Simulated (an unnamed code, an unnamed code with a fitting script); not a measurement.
# LuOBr (P4/nmm): interlayer binding from LDA to RPA

Aim: interlayer binding of LuOBr (P4/nmm) by density functionals and by RPA.

Program: the unnamed code. Level of theory: density functionals and EXX+RPA, plane waves. Results are calculated unless marked as measured.

### Step 1. Set-up

It takes space group P4/nmm (No. 129, tetragonal). Conventional cell: a = 3.765 Å, b = 3.765 Å, c = 8.354 Å, α = 90.00°, β = 90.00°, γ = 90.00°. Nearest to Lu lie 4 O at 2.18 Å and 5 Br at 3.12 to 3.85 Å and 8 Lu at 3.47 to 3.76 Å. Nearest to Br lie 5 Lu at 3.12 to 3.85 Å. O has 4 Lu at 2.18 Å nearest. Farther neighbours and most contacts between anions are not listed.

As a file:

```cif
data_structure
_symmetry_space_group_name_H-M 'P4/nmm:1'
_symmetry_Int_Tables_number 129
_cell_length_a 3.7646
_cell_length_b 3.7646
_cell_length_c 8.3540
_cell_angle_alpha 90.000
_cell_angle_beta 90.000
_cell_angle_gamma 90.000
_cell_volume 118.39
loop_
_atom_site_label
_atom_site_type_symbol
_atom_site_symmetry_multiplicity
_atom_site_Wyckoff_symbol
_atom_site_fract_x
_atom_site_fract_y
_atom_site_fract_z
_atom_site_occupancy
Lu1 Lu 2 c 0.00000 0.50000 0.36724 1
Br1 Br 2 c 0.50000 0.00000 0.17180 1
O1 O 2 b 0.00000 0.00000 0.50000 1
```

The cell and positions come from the Crystallography Open Database and are kept as given unless a step says otherwise. The program's search for lower electronic states was switched off, so nothing shows that the state found is the lowest. Spin-orbit coupling is left out unless a step names it. The default PAW set here is soft_2. Its files were made with PBE; for other functionals the partial waves and projectors stay those of PBE.

### Step 2. Energy LDA

This step: DFT, LDA, plane waves, PAW.

The input, input.yaml:

```yaml
crystal:
  lattice:
    - [3.7646, 0.0, 0.0]
    - [0.0, 3.7646, 0.0]
    - [0.0, 0.0, 8.354]
  atoms:
    - { symbol: Lu, position: [0.0, 0.5, 0.36724] }
    - { symbol: Lu, position: [0.5, 0.0, 0.63276] }
    - { symbol: Br, position: [0.5, 0.0, 0.1718] }
    - { symbol: Br, position: [0.0, 0.5, 0.8282] }
    - { symbol: O, position: [0.0, 0.0, 0.5] }
    - { symbol: O, position: [0.5, 0.5, 0.5] }
kpoints:
  mp_grid: { grid: [6, 6, 4] }
hamiltonian:
  xc: lda
scf:
  occupations: { method: fixed }
  n_extra_bands: 6
  lower_state_search: "off"
  convergence: { dr2_threshold: 1.0e-09 }
output:
  eigenvalues: true
basis:
  ecutwfc: 650
```

Run with:

```bash
$ dft run input.yaml --threads 8 --pin off --max-ram 18432MiB --backend cpu --events-out ev --progress --plain --runs-dir out
```

Numbers of over 12 decimals in the logs are rounded to 6 here.

The log of the run:

```text
scf.n_extra_bands = 6 over 38 filled bands (N_el = 76.0): the run solves 44 bands
Engine: dft, aarch64-unknown-linux-gnu
Pseudopotentials: kind: paw
Pseudopotential: Lu, paw, valence charge 25, recommended cutoff 420 eV (normal), Lu.paw
Pseudopotential: Br, paw, valence charge 7, recommended cutoff 420 eV (normal), Br.paw
Pseudopotential: O, paw, valence charge 6, recommended cutoff 420 eV (normal), O.paw
Functional definition: SPW92
  exchange = slater_x
  correlation = pw_c
Crystal: 6 atoms, lattice volume = 118.395 Å³
Basis set: ecut = 650 eV, 4435 PW (Γ)
Bands: 44, of which v1, the nominal top of the filled ones, is band 38 counted from 1 (37 counted from 0)
Symmetry: 16 space group operations
Space group: P4/nmm (ITA 129), of the structure as read, at distance tolerance 4.9e-5 Å
k-points: 30 of 144
Non-local potential: Lu, projectors of the file, l = 0: 3, l = 1: 2, l = 2: 2, l = 3: 3
Non-local potential: Br, projectors of the file, l = 0: 2, l = 1: 2, l = 2: 2
Non-local potential: O, projectors of the file, l = 0: 2, l = 1: 2, l = 2: 1
PAW form: soft (Blöchl's): semilocal exchange-correlation on the pseudo side does not see the compensation charge
PAW frozen core: Lu, regenerated for the run's functional, and the local potential with it (the file was generated under x = pbe(κ = 0.804, μ = 0.219515), c = pbe(β = 0.066725))
PAW frozen core: Br, regenerated for the run's functional, and the local potential with it (the file was generated under x = pbe(κ = 0.804, μ = 0.219515), c = pbe(β = 0.066725))
PAW frozen core: O, regenerated for the run's functional, and the local potential with it (the file was generated under x = pbe(κ = 0.804, μ = 0.219515), c = pbe(β = 0.066725))
PAW one-centre angular grid: Lu, 590 points (default); XC on 64 Gauss nodes
PAW one-centre angular grid: Br, 110 points (default); XC on 64 Gauss nodes
PAW one-centre angular grid: O, 110 points (default); XC on 64 Gauss nodes
Initial density: superposition of atomic densities (neutral atoms: chi_scale 0, normalization atom), corrected by the library's trained network
Initial wavefunctions: pseudopotential atomic-orbital guess
Functional: x = slater, c = lda
SCF iter   1: F=—  HF=-35496.705824 eV  |F-HF|=—  |Δ(HF+E_count)|=         —  Δρ=1.18e-2  dr2=1.51e-1  ethr=1.77e-3  ⟨swp⟩=5.1  Hψ=4931  notcnv=0  defer=85
preconditioner: auto → Resta (q_TF=auto, 2.534 Å⁻¹)  ε∞=5.8  [insulator: Δε(μ)=3.809 eV  Ē_g=13.267 eV  n_scr=38 (ndim 8)  ℏωp=29.0 eV  f_vac=0.095  ε∞_Penn≈5.8]
SCF iter   2: F=—  HF=-35496.670722 eV  |F-HF|=—  |Δ(HF+E_count)|=   3.51e-2  Δρ=4.24e-3  dr2=9.56e-3  ethr=1.99e-4  ⟨swp⟩=2.6  Hψ=2569  notcnv=0  defer=120
SCF iter   3: F=—  HF=-35496.668455 eV  |F-HF|=—  |Δ(HF+E_count)|=   2.27e-3  Δρ=2.03e-3  dr2=3.15e-3  ethr=1.26e-5  ⟨swp⟩=3.2  Hψ=2492  notcnv=0  defer=120
SCF iter   4: F=—  HF=-35496.668733 eV  |F-HF|=—  |Δ(HF+E_count)|=   2.78e-4  Δρ=1.21e-3  dr2=1.28e-3  ethr=4.14e-6  ⟨swp⟩=3.2  Hψ=2535  notcnv=0  defer=120
SCF iter   5: F=—  HF=-35496.667658 eV  |F-HF|=—  |Δ(HF+E_count)|=   1.08e-3  Δρ=2.92e-4  dr2=9.40e-5  ethr=1.69e-6  ⟨swp⟩=2.0  Hψ=2465  notcnv=0  defer=120
SCF iter   6: F=—  HF=-35496.667638 eV  |F-HF|=—  |Δ(HF+E_count)|=   1.98e-5  Δρ=5.95e-5  dr2=4.70e-6  ethr=1.24e-7  ⟨swp⟩=2.0  Hψ=2291  notcnv=0  defer=73
SCF iter   7: F=—  HF=-35496.667821 eV  |F-HF|=—  |Δ(HF+E_count)|=   1.82e-4  Δρ=2.28e-5  dr2=6.16e-7  ethr=6.19e-9  ⟨swp⟩=2.0  Hψ=2342  notcnv=0  defer=54
SCF iter   8: F=—  HF=-35496.667821 eV  |F-HF|=—  |Δ(HF+E_count)|=   5.98e-8  Δρ=5.64e-6  dr2=4.45e-8  ethr=8.11e-10  ⟨swp⟩=2.0  Hψ=2329  notcnv=0  defer=54
SCF iter   9: F=—  HF=-35496.667821 eV  |F-HF|=—  |Δ(HF+E_count)|=   2.10e-8  Δρ=1.70e-6  dr2=3.92e-9  ethr=5.85e-11  ⟨swp⟩=2.0  Hψ=2403  notcnv=0  defer=54
SCF iter  10: F=—  HF=-35496.667821 eV  |F-HF|=—  |Δ(HF+E_count)|=  4.29e-10  Δρ=4.99e-7  dr2=2.70e-10  ethr=1.32e-12  ⟨swp⟩=12.5  Hψ=6649  notcnv=0
SCF iter  11: F=-35496.667821 eV  HF=-35496.667821 eV  |F-HF|=2.55e-10  |Δ(HF+E_count)|=  1.09e-10  Δρ=2.44e-7  dr2=5.42e-11  ethr=1.00e-12  ⟨swp⟩=3.0  Hψ=3431  notcnv=0
SCF 1 converged in 11 iterations: F = -35496.667821 eV  dr2 = 5.42e-11
[...]
SCF converged after 11 iterations
Free energy (F): -35496.667821 eV
Harris-Foulkes:  -35496.667821 eV  (|F-HF|=2.55e-10)
Internal energy: -35496.667821 eV  (E = F + TS)
E sigma→0 (E₀):  -35496.667821 eV
Fermi energy:    7.859288 eV
--- Per-component energies (eV) ---
  E_band       = -153.244597
  E_kinetic    = 1456.243940
  E_local      = -21486.681269  (includes V_loc(G=0)·N_el)
  E_nonlocal   = 1420.798289
  E_hartree    = 9389.467482
  E_xc         = -1102.662033
  E_vxc        = -915.198504  (∫ρ·V_xc dr)
  E_paw        = -18888.705683  (= ΣΔE_a)
  E_vpaw       = 592.656936  (= ΣTr[D̂ρ^β])
  E_aug_tail   = 0.000918  (compensation charges beyond the density's cutoff)
  E_ewald      = -6290.373600
  E_core_change = 5.244135  (= ΣΔE_core)
  E_smearing   = -0.000000  (= −TS)
  E_closure    = 0.000000  (closes the sum)
  Σ components = -35496.667821   (vs F -35496.667821, Δ=0.00e0)
--- Band table (eV; the first three rows and the last of 30) ---
  k-point 0: bands = [... 34 lower, 7.0061, 7.7362, 7.7362, 7.8593, 11.7635, 11.7906, 13.1529, 13.2867, ... 2 higher]
  k-point 1: bands = [... 34 lower, 7.1620, 7.5100, 7.6674, 7.6674, 11.7918, 12.1118, 13.2189, 13.2880, ... 2 higher]
  k-point 2: bands = [... 34 lower, 7.3238, 7.3238, 7.5540, 7.5540, 11.9315, 12.3075, 13.2894, 13.2953, ... 2 higher]
  k-point 29: bands = [... 34 lower, 7.0302, 7.0302, 7.1281, 7.1281, 12.4680, 12.4680, 13.8873, 13.8873, ... 2 higher]
```

Elapsed: 3.2 s, on 8 threads of Arm Neoverse V1, shared host; peak memory 0.83 GiB; 23 s of CPU time.

In the SCF lines HF is the Harris–Foulkes energy and dr2 the Hartree energy of the density residual, in eV; the loop may stop once dr2 is under the threshold and the program's other checks hold. Hψ counts applications of the Hamiltonian.

Total energy -35496.6678 eV.

### Step 3. Energy PBEsol

This step: DFT, PBEsol, plane waves, PAW.

Edit input.yaml of step 2 so:

```diff
@@ -15,3 +15,3 @@
 hamiltonian:
-  xc: lda
+  xc: pbesol
 scf:
```

The log of the run:

```text
[...]
Crystal: 6 atoms, lattice volume = 118.395 Å³
Basis set: ecut = 650 eV, 4435 PW (Γ)
Bands: 44, of which v1, the nominal top of the filled ones, is band 38 counted from 1 (37 counted from 0)
Symmetry: 16 space group operations
[...]
k-points: 30 of 144
[...]
--- Band table (eV; the first three rows and the last of 30) ---
  k-point 0: bands = [... 34 lower, 7.1891, 7.9450, 7.9450, 8.0521, 12.0974, 12.1301, 13.3960, 13.6153, ... 2 higher]
  k-point 1: bands = [... 34 lower, 7.3523, 7.7083, 7.8799, 7.8799, 12.1327, 12.4473, 13.4625, 13.6167, ... 2 higher]
  k-point 2: bands = [... 34 lower, 7.5024, 7.5024, 7.7794, 7.7794, 12.2779, 12.6435, 13.5397, 13.6181, ... 2 higher]
  k-point 29: bands = [... 34 lower, 7.2263, 7.2263, 7.3929, 7.3929, 12.7922, 12.7922, 14.2115, 14.2115, ... 2 higher]
[key lines of the parts left out:]
SCF converged after 10 iterations
Free energy (F): -35829.825213 eV
Fermi energy:    8.052057 eV
```

Elapsed: 2.8 s, on 8 threads; peak memory 0.85 GiB; 20 s of CPU time.

Total energy -35829.8252 eV.

### Step 4. Energy PBEsol-D3(BJ)

This step: DFT, PBEsol with D3(BJ) dispersion, plane waves, PAW.

Edit input.yaml of step 3 so:

```diff
@@ -16,2 +16,3 @@
   xc: pbesol
+  dispersion: d3bj
 scf:
```

The log of the run:

```text
[...]
Crystal: 6 atoms, lattice volume = 118.395 Å³
Basis set: ecut = 650 eV, 4435 PW (Γ)
Bands: 44, of which v1, the nominal top of the filled ones, is band 38 counted from 1 (37 counted from 0)
Symmetry: 16 space group operations
[...]
k-points: 30 of 144
[...]
--- Band table (eV; the first three rows and the last of 30) ---
  k-point 0: bands = [... 34 lower, 7.1891, 7.9450, 7.9450, 8.0521, 12.0974, 12.1301, 13.3960, 13.6153, ... 2 higher]
  k-point 1: bands = [... 34 lower, 7.3523, 7.7083, 7.8799, 7.8799, 12.1327, 12.4473, 13.4625, 13.6167, ... 2 higher]
  k-point 2: bands = [... 34 lower, 7.5024, 7.5024, 7.7794, 7.7794, 12.2779, 12.6435, 13.5397, 13.6181, ... 2 higher]
  k-point 29: bands = [... 34 lower, 7.2263, 7.2263, 7.3929, 7.3929, 12.7922, 12.7922, 14.2115, 14.2115, ... 2 higher]
[key lines of the parts left out:]
SCF converged after 10 iterations
Free energy (F): -35831.264360 eV
Fermi energy:    8.052057 eV
```

Run time: 2.8 s. Hardware: 8 threads; peak memory 0.85 GiB; 20 s of CPU time.

Total energy -35831.2644 eV.

### Step 5. Energy r2SCAN

r2SCAN sits between gradient functionals and hybrids in what it does to gaps, at little more than semilocal cost.

This step: DFT, r2SCAN, plane waves, PAW.

Edit input.yaml of step 4 so:

```diff
@@ -15,4 +15,3 @@
 hamiltonian:
-  xc: pbesol
-  dispersion: d3bj
+  xc: r2scan
 scf:
```

The log of the run:

```text
[...]
Crystal: 6 atoms, lattice volume = 118.395 Å³
Basis set: ecut = 650 eV, 4435 PW (Γ), exchange–correlation on 128×128×288 points (64 copies of the dense FFT grid, shifted against one another)
Bands: 44, of which v1, the nominal top of the filled ones, is band 38 counted from 1 (37 counted from 0)
Symmetry: 16 space group operations
[...]
k-points: 30 of 144
[...]
--- Band table (eV; the first three rows and the last of 30) ---
  k-point 0: bands = [... 34 lower, 6.9124, 7.6934, 7.6934, 7.8025, 12.5640, 12.7740, 13.8435, 14.0552, ... 2 higher]
  k-point 1: bands = [... 34 lower, 7.0857, 7.4802, 7.6318, 7.6318, 12.6513, 12.9861, 13.9110, 14.0568, ... 2 higher]
  k-point 2: bands = [... 34 lower, 7.2266, 7.2266, 7.5411, 7.5411, 12.8216, 13.0928, 13.9892, 14.0584, ... 2 higher]
  k-point 29: bands = [... 34 lower, 6.9823, 6.9823, 7.1967, 7.1967, 13.1952, 13.1952, 14.6656, 14.6656, ... 2 higher]
[key lines of the parts left out:]
SCF converged after 10 iterations
Free energy (F): -36223.969755 eV
Fermi energy:    7.802479 eV
```

Run time: 4.8 s. Hardware: 8 threads; peak memory 1.2 GiB; 36 s of CPU time.

Total energy -36223.9698 eV.

### Step 6. Energy r2SCAN+rVV10

This step: DFT, r2SCAN with rVV10, plane waves, PAW.

Edit input.yaml of step 5 so:

```diff
@@ -16,2 +16,3 @@
   xc: r2scan
+  dispersion: rvv10
 scf:
```

The log of the run:

```text
[...]
Crystal: 6 atoms, lattice volume = 118.395 Å³
Basis set: ecut = 650 eV, 4435 PW (Γ), exchange–correlation on 144×144×320 points (64 copies of the dense FFT grid, shifted against one another)
Bands: 44, of which v1, the nominal top of the filled ones, is band 38 counted from 1 (37 counted from 0)
Symmetry: 16 space group operations
[...]
k-points: 30 of 144
[...]
--- Band table (eV; the first three rows and the last of 30) ---
  k-point 0: bands = [... 34 lower, 6.8930, 7.6809, 7.6809, 7.7885, 12.4854, 12.6833, 13.7949, 14.0287, ... 2 higher]
  k-point 1: bands = [... 34 lower, 7.0689, 7.4623, 7.6191, 7.6191, 12.5718, 12.9021, 13.8642, 14.0303, ... 2 higher]
  k-point 2: bands = [... 34 lower, 7.2099, 7.2099, 7.5285, 7.5285, 12.7439, 13.0133, 13.9450, 14.0319, ... 2 higher]
  k-point 29: bands = [... 34 lower, 6.9634, 6.9634, 7.1884, 7.1884, 13.1116, 13.1116, 14.6317, 14.6317, ... 2 higher]
[key lines of the parts left out:]
SCF converged after 10 iterations
Free energy (F): -36215.131651 eV
Fermi energy:    7.788521 eV
```

Wall time 8 s (8 threads); peak memory 1.3 GiB.

Total energy -36215.1317 eV.

### Step 7. Energy r2SCAN-D4

This step: DFT, r2SCAN with D4 dispersion, plane waves, PAW.

Edit input.yaml of step 6 so:

```diff
@@ -16,3 +16,3 @@
   xc: r2scan
-  dispersion: rvv10
+  dispersion: d4
 scf:
```

The log of the run:

```text
[...]
Crystal: 6 atoms, lattice volume = 118.395 Å³
Basis set: ecut = 650 eV, 4435 PW (Γ), exchange–correlation on 128×128×288 points (64 copies of the dense FFT grid, shifted against one another)
Bands: 44, of which v1, the nominal top of the filled ones, is band 38 counted from 1 (37 counted from 0)
Symmetry: 16 space group operations
[...]
k-points: 30 of 144
[...]
--- Band table (eV; the first three rows and the last of 30) ---
  k-point 0: bands = [... 34 lower, 6.9124, 7.6934, 7.6934, 7.8025, 12.5640, 12.7740, 13.8435, 14.0552, ... 2 higher]
  k-point 1: bands = [... 34 lower, 7.0857, 7.4802, 7.6318, 7.6318, 12.6513, 12.9861, 13.9110, 14.0568, ... 2 higher]
  k-point 2: bands = [... 34 lower, 7.2266, 7.2266, 7.5411, 7.5411, 12.8216, 13.0928, 13.9892, 14.0584, ... 2 higher]
  k-point 29: bands = [... 34 lower, 6.9823, 6.9823, 7.1967, 7.1967, 13.1952, 13.1952, 14.6656, 14.6656, ... 2 higher]
[key lines of the parts left out:]
SCF converged after 10 iterations
Free energy (F): -36224.475562 eV
Fermi energy:    7.802479 eV
```

Elapsed: 4.8 s, on 8 threads; peak memory 1.2 GiB; 36 s of CPU time.

Total energy -36224.4756 eV.

### Step 8. Energy HSE06

HSE06 mixes in a quarter of exact exchange at short range. Exchange couples all pairs of k points, which makes a full band path dear, so levels are read on the mesh and at chosen points.

This step: DFT, HSE06, plane waves, PAW.

Edit input.yaml of step 7 so:

```diff
@@ -13,6 +13,5 @@
 kpoints:
-  mp_grid: { grid: [6, 6, 4] }
+  mp_grid: { grid: [3, 3, 2] }
 hamiltonian:
-  xc: r2scan
-  dispersion: d4
+  xc: hse06
 scf:
```

The log of the run:

```text
[...]
exact exchange: scf.exx.singularity resolves to wigner_seitz, which cuts the screened interaction at the faces of the exchange supercell's Wigner-Seitz cell, so that each pair interacts once, at the shortest of its separations (the periodic images that this leaves out come, for a point-like exchange hole, to about 0.001 eV on a filled level). The cut falls within the interaction's reach, and what an exchange supercel [...]
[...]
Fermi energy:    7.315182 eV
[...]
--- Band table (eV; the first three rows and the last of 6) ---
  k-point 0: bands = [... 34 lower, 6.4425, 7.1558, 7.1558, 7.3152, 12.7877, 12.8791, 14.0674, 14.5176, ... 2 higher]
  k-point 1: bands = [... 34 lower, 6.7805, 6.7805, 6.9276, 6.9276, 13.0045, 13.3476, 14.2373, 14.5213, ... 2 higher]
  k-point 2: bands = [... 34 lower, 6.4815, 6.6657, 6.7221, 7.0540, 14.1761, 14.3361, 14.7784, 14.9535, ... 2 higher]
  k-point 5: bands = [... 34 lower, 5.7625, 6.5290, 6.5977, 6.6480, 13.6598, 13.8460, 15.1217, 15.3489, ... 2 higher]
[key lines of the parts left out:]
Free energy (F): -36181.621205 eV
```

Wall time 11 s (8 threads); peak memory 2.4 GiB.

Total energy -36181.6212 eV.

### Step 9. Energy HSE06-D3(BJ)

This step: DFT, HSE06 with D3(BJ) dispersion, plane waves, PAW.

Edit input.yaml of step 8 so:

```diff
@@ -16,2 +16,3 @@
   xc: hse06
+  dispersion: d3bj
 scf:
```

The log of the run:

```text
[...]
Crystal: 6 atoms, lattice volume = 118.395 Å³
Basis set: ecut = 650 eV, 4435 PW (Γ)
Bands: 44, of which v1, the nominal top of the filled ones, is band 38 counted from 1 (37 counted from 0)
Symmetry: 16 space group operations
[...]
k-points: 6 of 18
[...]
SCF iter   1: F=—  HF=-36179.879692 eV  |F-HF|=—  |Δ(HF+E_count)|=         —  Δρ=2.99e-3  dr2=3.57e-3  ethr=1.77e-3  ⟨swp⟩=8.3  Hψ=1328  notcnv=0  reapply=1
[...]
Fermi energy:    7.315182 eV
[...]
--- Band table (eV; the first three rows and the last of 6) ---
  k-point 0: bands = [... 34 lower, 6.4425, 7.1558, 7.1558, 7.3152, 12.7877, 12.8791, 14.0674, 14.5176, ... 2 higher]
  k-point 1: bands = [... 34 lower, 6.7805, 6.7805, 6.9276, 6.9276, 13.0045, 13.3476, 14.2373, 14.5213, ... 2 higher]
  k-point 2: bands = [... 34 lower, 6.4815, 6.6657, 6.7221, 7.0540, 14.1761, 14.3361, 14.7784, 14.9535, ... 2 higher]
  k-point 5: bands = [... 34 lower, 5.7625, 6.5290, 6.5977, 6.6480, 13.6598, 13.8460, 15.1217, 15.3489, ... 2 higher]
[key lines of the parts left out:]
Free energy (F): -36183.588368 eV
```

Wall time 11 s (8 threads); peak memory 2.3 GiB.

Total energy -36183.5884 eV.

(Continued in part 2 of 2.)

[Paths, hosts, dates, memory and timing lines, banners, echoed tables and standing remarks are left out of the program output.]

[Logs are printed without paths, hosts, clocks, repeated set-up lines and the standing remarks that a program may print on its own settings, such as how far it seeks lower states.]

[Runs of the session that timed out or met a known fault of the program may be left out.]

[Hosts, paths, dates, database ids (printed as entryN), source tags and the programs' standing remarks are cut or masked in the printed files.]
